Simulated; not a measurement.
# Li2MnN2: parallel and opposed starts, part 2 of 2

Aim: find out whether Li2MnN2 carries moments, and which collinear order costs least.

Plane-wave spin-polarised DFT; first run at PBEsol with U = 3.2 eV on Mn d; each input names its own settings.

So far, largest site moment (μB): step 2 (order 1, typed as ferro +) 2.90; step 3 (order 2, typed as antiferro q=(0,1/2,0) +−) 2.80.

**4. Order 3, typed as antiferro q=(0,0,1/2) +−**

Level of this step: PBEsol with U = 3.2 eV on Mn d; plane-wave spin-polarised DFT, collinear, default PAW files, self-consistent single point.

A self-consistent run from these starting moments shows which magnetic state they lead to.

The shells start from the occupation matrices of the lowest run so far, in the hope that the orders share one orbital state.

This order needs a doubled cell of 10 atoms.

This run holds the same structure in another cell (b 6.053 → 3.026 Å, c 5.423 → 10.846 Å).

Input file input.yaml:

```yaml
crystal:
  lattice:
    - [3.0263108743, 0.0, 0.0]
    - [-1.5131554371, 2.6208620969, 0.0]
    - [0.0, 0.0, 10.8464300088]
  atoms:
    - { symbol: Li, position: [0.66666667, 0.33333333, 0.1768685] }
    - { symbol: Li, position: [0.66666667, 0.33333333, 0.6768685] }
    - { symbol: Li, position: [0.33333333, 0.66666667, 0.3231315] }
    - { symbol: Li, position: [0.33333333, 0.66666667, 0.8231315] }
    - { symbol: Mn, position: [0.0, 0.0, 0.0], spin: 4.5 }
    - { symbol: Mn, position: [0.0, 0.0, 0.5], spin: -4.5 }
    - { symbol: "N", position: [0.66666667, 0.33333333, 0.4003405] }
    - { symbol: "N", position: [0.66666667, 0.33333333, 0.9003405] }
    - { symbol: "N", position: [0.33333333, 0.66666667, 0.0996595] }
    - { symbol: "N", position: [0.33333333, 0.66666667, 0.5996595] }
magnetization:
  spin_polarized: true
kpoints:
  mp_grid: { grid: [12, 12, 3] }
hamiltonian:
  xc: pbesol
  hubbard:
    occupation_matrices:
      a2_more:
        matrix:
          - [0.991, 0.0, 0.0, 0.0, 0.0]
          - [0.0, 0.7754, 0.0, 0.0, -0.1594]
          - [0.0, 0.0, 0.7754, -0.1594, 0.0]
          - [0.0, 0.0, -0.1594, 0.8753, 0.0]
          - [0.0, -0.1594, 0.0, 0.0, 0.8753]
      a2_less:
        matrix:
          - [0.1056, 0.0, 0.0, 0.0, 0.0]
          - [0.0, 0.2811, 0.0, 0.0, 0.1135]
          - [0.0, 0.0, 0.2811, 0.1135, 0.0]
          - [0.0, 0.0, 0.1135, 0.2008, 0.0]
          - [0.0, 0.1135, 0.0, 0.0, 0.2008]
    sites:
      - { site: 4, l: d, u_eff: 3.2, starting_ns: [{ spin: up, occupation_matrix: a2_more }, { spin: down, occupation_matrix: a2_less }] }
      - { site: 5, l: d, u_eff: 3.2, starting_ns: [{ spin: up, occupation_matrix: a2_less }, { spin: down, occupation_matrix: a2_more }] }
    projectors: ortho-atomic
scf:
  occupations: { method: fermi_dirac, width: 0.02 }
  lower_state_search: "off"
checkpoint:
  write: ground.run
  compress: false
  write_wavefunctions: false
  write_every: 100000
```

Launch:

```sh
$ dft run input.yaml --threads 4 --pin off --max-ram 8192MiB --backend cpu --events-out ev --progress --plain --runs-dir out
```

Numbers of over 12 decimals in the logs are rounded to 6 here.

Log:

```text
[...]
Crystal: 10 atoms, lattice volume = 86.029 Å³
Basis set: ecut = 420 eV, 1669 PW (Γ)
Bands: 46, of which v1, the nominal top of the filled ones, is band 31 counted from 1 (30 counted from 0)
Symmetry: 12 space group operations
[...]
k-points: 50 of 432
[...]
Starting moments: Σ|m| = 9 μB on 2 of 10 sites
[...]
Free energy (F): -10064.136596 eV
[...]
Internal energy: -10064.136596 eV  (E = F + TS)
E sigma→0 (E₀):  -10064.136596 eV
Fermi energy:    9.901514 eV
[...]
--- Specified on-site occupations, and those of the state reported ---
  electrons in the specified blocks: 10.7236 specified, 10.7244 found
[...]
Occupation matrices written to <dir>
[key lines of the parts left out:]
SCF converged after 16 iterations
Magnetization: 0.0000 μB (31.0000 up, 31.0000 down)
```

Elapsed: 12 s, on 4 threads of Arm Neoverse V1, shared host; peak memory 0.68 GiB.

Site moment by atom:

| atom | site moment (μB) |
| --- | --- |
| Li1 | -0.01 |
| Li2 | 0.01 |
| Li3 | 0.01 |
| Li4 | -0.01 |
| Mn5 | 2.89 |
| Mn6 | -2.89 |
| N7 | 0.12 |
| N8 | -0.12 |
| N9 | -0.12 |
| N10 | 0.12 |

The run ends antiferromagnetic, with moments up to 2.89 μB.

**5. Run 4 (antiferro q=(0,1/2,1/2) +−)**

The shells start from the occupation matrices of the lowest run so far, in the hope that the orders share one orbital state.

The cell is doubled to 10 atoms to hold this order.

This run holds the same structure in another cell (b 3.026 → 6.053 Å, c 10.846 → 6.210 Å, α 90.0 → 60.8°, β 90.0 → 104.1°).

input.yaml, the sections that differ from step 4:

```yaml
crystal:
  lattice:
    - [3.0263108743, 0.0, 0.0]
    - [-3.0263108742, 5.2417241938, 0.0]
    - [-1.5131554371, 2.6208620969, 5.4232150044]
  atoms:
    - { symbol: Li, position: [0.66666667, 0.989798165, 0.353737] }
    - { symbol: Li, position: [0.66666667, 0.489798165, 0.353737] }
    - { symbol: Li, position: [0.33333333, 0.010201835, 0.646263] }
    - { symbol: Li, position: [0.33333333, 0.510201835, 0.646263] }
    - { symbol: Mn, position: [0.0, 0.0, 0.0], spin: 4.5 }
    - { symbol: Mn, position: [0.0, 0.5, 0.0], spin: -4.5 }
    - { symbol: "N", position: [0.66666667, 0.766326165, 0.800681] }
    - { symbol: "N", position: [0.66666667, 0.266326165, 0.800681] }
    - { symbol: "N", position: [0.33333333, 0.233673835, 0.199319] }
    - { symbol: "N", position: [0.33333333, 0.733673835, 0.199319] }
kpoints:
  mp_grid: { grid: [11, 11, 11] }
# magnetization, hamiltonian, scf, checkpoint: as in step 4
```

Log:

```text
[...]
Crystal: 10 atoms, lattice volume = 86.029 Å³
Basis set: ecut = 420 eV, 1679 PW (Γ)
Bands: 46, of which v1, the nominal top of the filled ones, is band 31 counted from 1 (30 counted from 0)
Symmetry: 4 space group operations
[...]
k-points: 366 of 1331
[...]
Starting moments: Σ|m| = 9 μB on 2 of 10 sites
[...]
Free energy (F): -10064.022619 eV
[...]
Internal energy: -10064.022619 eV  (E = F + TS)
E sigma→0 (E₀):  -10064.022619 eV
Fermi energy:    9.777090 eV
[...]
--- Specified on-site occupations, and those of the state reported ---
  electrons in the specified blocks: 10.7236 specified, 10.7467 found
[...]
Occupation matrices written to <dir>
[key lines of the parts left out:]
SCF converged after 16 iterations
Magnetization: 0.0000 μB (31.0000 up, 31.0000 down)
```

Elapsed: 72 s, on 4 threads; peak memory 2.4 GiB.

The run ends antiferromagnetic, with moments up to 2.80 μB, 11.4 meV an atom above the first run in free energy.

**6. Ranking**

Lowest of the starts tried; no proof of the ground state. Ranking, by row:

| typed order | final state | order kept | energy over the lowest (meV an atom) | energy (meV a magnetic atom) | largest moment (μB) | net moment (μB a cell) | atoms |
| --- | --- | --- | --- | --- | --- | --- | --- |
| ferro + | ferromagnetic | yes | 0 | 0 | 2.898 | 3 | 5 |
| antiferro q=(0,0,1/2) +- | antiferromagnetic | yes | 0.029 | 0.145 | 2.894 | 0 | 10 |
| antiferro q=(0,1/2,1/2) +- | antiferromagnetic | yes | 11.43 | 57.13 | 2.799 | 0 | 10 |
| antiferro q=(0,1/2,0) +- | antiferromagnetic | yes | 11.47 | 57.34 | 2.799 | 0 | 10 |

**7. Do the couplings give these energies?**

Couplings from a run on the lowest state (constrained moments), for some of the shells:

| pair | distance (Å) | mean J (meV) | range within the shell (meV) |
| --- | --- | --- | --- |
| Mn–Mn | 3.03 | 7.37 | 0 |
| Mn–Mn | 5.24 | 0.235 | 0 |
| Mn–Mn | 5.42 | -0.0543 | 0 |
| Mn–Mn | 6.05 | -1.29 | 0 |
| Mn–Mn | 6.21 | -0.0162 | 0 |
| Mn–Mn | 7.54 | 0.0153 | 0.012 |
| Mn–Mn | 8.01 | -0.0166 | 0 |
| Mn–Mn | 8.13 | -0.00185 | 0 |

With E = −Σ J e·e over ordered pairs, summed pair by pair out to 11.26 Å, the orders cost (meV a magnetic atom):

| typed order | self-consistent | from the couplings |
| --- | --- | --- |
| ferro + | 0.0 | 0.0 |
| antiferro q=(0,0,1/2) +- | 0.1 | 0.1 |
| antiferro q=(0,1/2,1/2) +- | 57.1 | 59.3 |
| antiferro q=(0,1/2,0) +- | 57.3 | 59.7 |

**8. Results**

| Property | Result |
| --- | --- |
| lowest state found | ferromagnetic (typed ferro +) |
| largest site moment in that state | 2.90 μB |
| net moment a cell in that state | 3 μB |
| next state | antiferromagnetic, 0.145 meV a magnetic atom higher |

What this shows: Of the runs that finished, the ferromagnetic state from the start «ferro +» lies lowest, with moments up to 2.90 μB, 0.15 meV a magnetic atom below the next, an antiferromagnetic state. The two lowest states lie so close that the mesh, the functional or spin–orbit coupling could swap them. The moments on Mn change by no more than 4 % between the orders, so they keep their size. The couplings rank the orders as the self-consistent runs do; the largest miss is 2.34 meV, on an order at 57.3 meV.

To bear in mind: The k meshes of the cells are not all equivalent, which blurs small differences. Only the starts of this study were tried; further patterns, canted and longer-period orders are not in the ranking. The cell is a computed entry of a database, at its computed volume; whether it is the phase that this substance takes at low temperature was not checked, so the results belong to this structure alone.

[Logs and program files are shortened in this print: banners, set-up blocks, solver, clock and traceback lines can be left out without a mark of their own.]

[Logs are printed without paths, hosts, clocks, repeated set-up lines and the standing remarks that a program may print on its own settings, such as how far it seeks lower states.]

[Hosts, paths, dates, database ids (printed as entryN), source tags and the programs' standing remarks are cut or masked in the printed files.]

[Where a cell is said to come from a database of computed structures, the database is the Materials Project.]
